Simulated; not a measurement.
## Be2B (Fm-3m): heat capacity C_V against temperature, fitted and tested on a withheld row

System: Be2B (Fm-3m), 2 Be and 1 B in the cell. Cell as run: a = 3.219, b = 3.219, c = 3.219 Å, angles 60.0, 60.0, 60.0°, 3 atoms. From the study “Be2B (Fm-3m): phonons and vibrational spectra”.

Method: DFT PBEsol, scalar-relativistic, plane waves, PAW; PAW set soft_1. Settings shared by all rows: cutoff 420 eV, 16×16×16 k-mesh, 4×4×4 q-mesh, Methfessel-Paxton occupations, smearing width 0.2 eV, PAW set soft 1. The phonon runs are without spin polarisation, although the cell has an odd electron count. These are harmonic frequencies at zero temperature: anharmonic shifts, linewidths and thermal expansion are left out.

Harmonic thermodynamic functions per atom, from the density of states. Interpolated from a 4×4×4 q mesh.

Results; the value marked ? is withheld:

```tsv
temperature (K)	heat capacity C_V (J/mol-atom/K)
0	0.00
50	0.14
100	1.72
200	9.26
300	15.21
400	18.63
500	20.60
600	21.80
700	?
800	23.10
900	23.47
1000	23.74
```

**Question.** What heat capacity C_V should the row at temperature = 700 K hold? Fit a suitable law to the other rows.

**Law.** At high temperature the harmonic heat capacity approaches 3R as C_V = 3R (1 − Θ²/20T²), a straight line in 1/T², with Θ the second-moment Debye temperature. Only rows above 0.85 × 3R are used. In symbols, C_V = c0 + c1 (10⁴/T²), with heat capacity C_V in J/mol-atom/K.

**Fit.** Least squares on 4 rows: the means are 0.0164372 for 10⁴/T² and 23.0275 for the value; the sums about the means are Sxx = 1.8745e-4 and Sxy = -0.0203766. So c1 = Sxy/Sxx = -108.705 and c0 = 23.0275 − c1 × 0.0164372 = 24.8143.

```tsv
temperature (K)	10⁴/T²	computed	fit	computed − fit
600	0.027778	21.80	21.795	0.005
800	0.015625	23.10	23.116	-0.016
900	0.012346	23.47	23.472	-0.002
1000	0.01	23.74	23.727	0.013
```

The intercept, 24.81, stands against 3R = 24.94 J/(mol K). From the slope, Θ = √(−20 × 10⁴ c1 / c0) = 936 K. The 1/T⁴ term that the line leaves out flattens the slope, so this Θ is somewhat low.

**Prediction.** At temperature = 700 K, 10⁴/T² = 0.020408, so the law predicts 22.596 J/mol-atom/K. The computed value is 22.58 J/mol-atom/K, 0.016 below the prediction (0.1 % of it). The row lies between fitted rows, so this is an interpolation. The miss is 1.5 times the rms residual of the fit, 0.011.

Run time: 3.5 min on 4 threads of Arm Neoverse N1, shared host (DFPT phonons, PBEsol, Be2B, 3 atoms, k-mesh 16×16×16, cutoff 420 eV, q-mesh 4×4×4).

[Logs are printed without paths, hosts, clocks, repeated set-up lines and the standing remarks that a program may print on its own settings, such as how far it seeks lower states.]

[Hosts, paths, dates, database ids (printed as entryN), source tags and the programs' standing remarks are cut or masked in the printed files.]
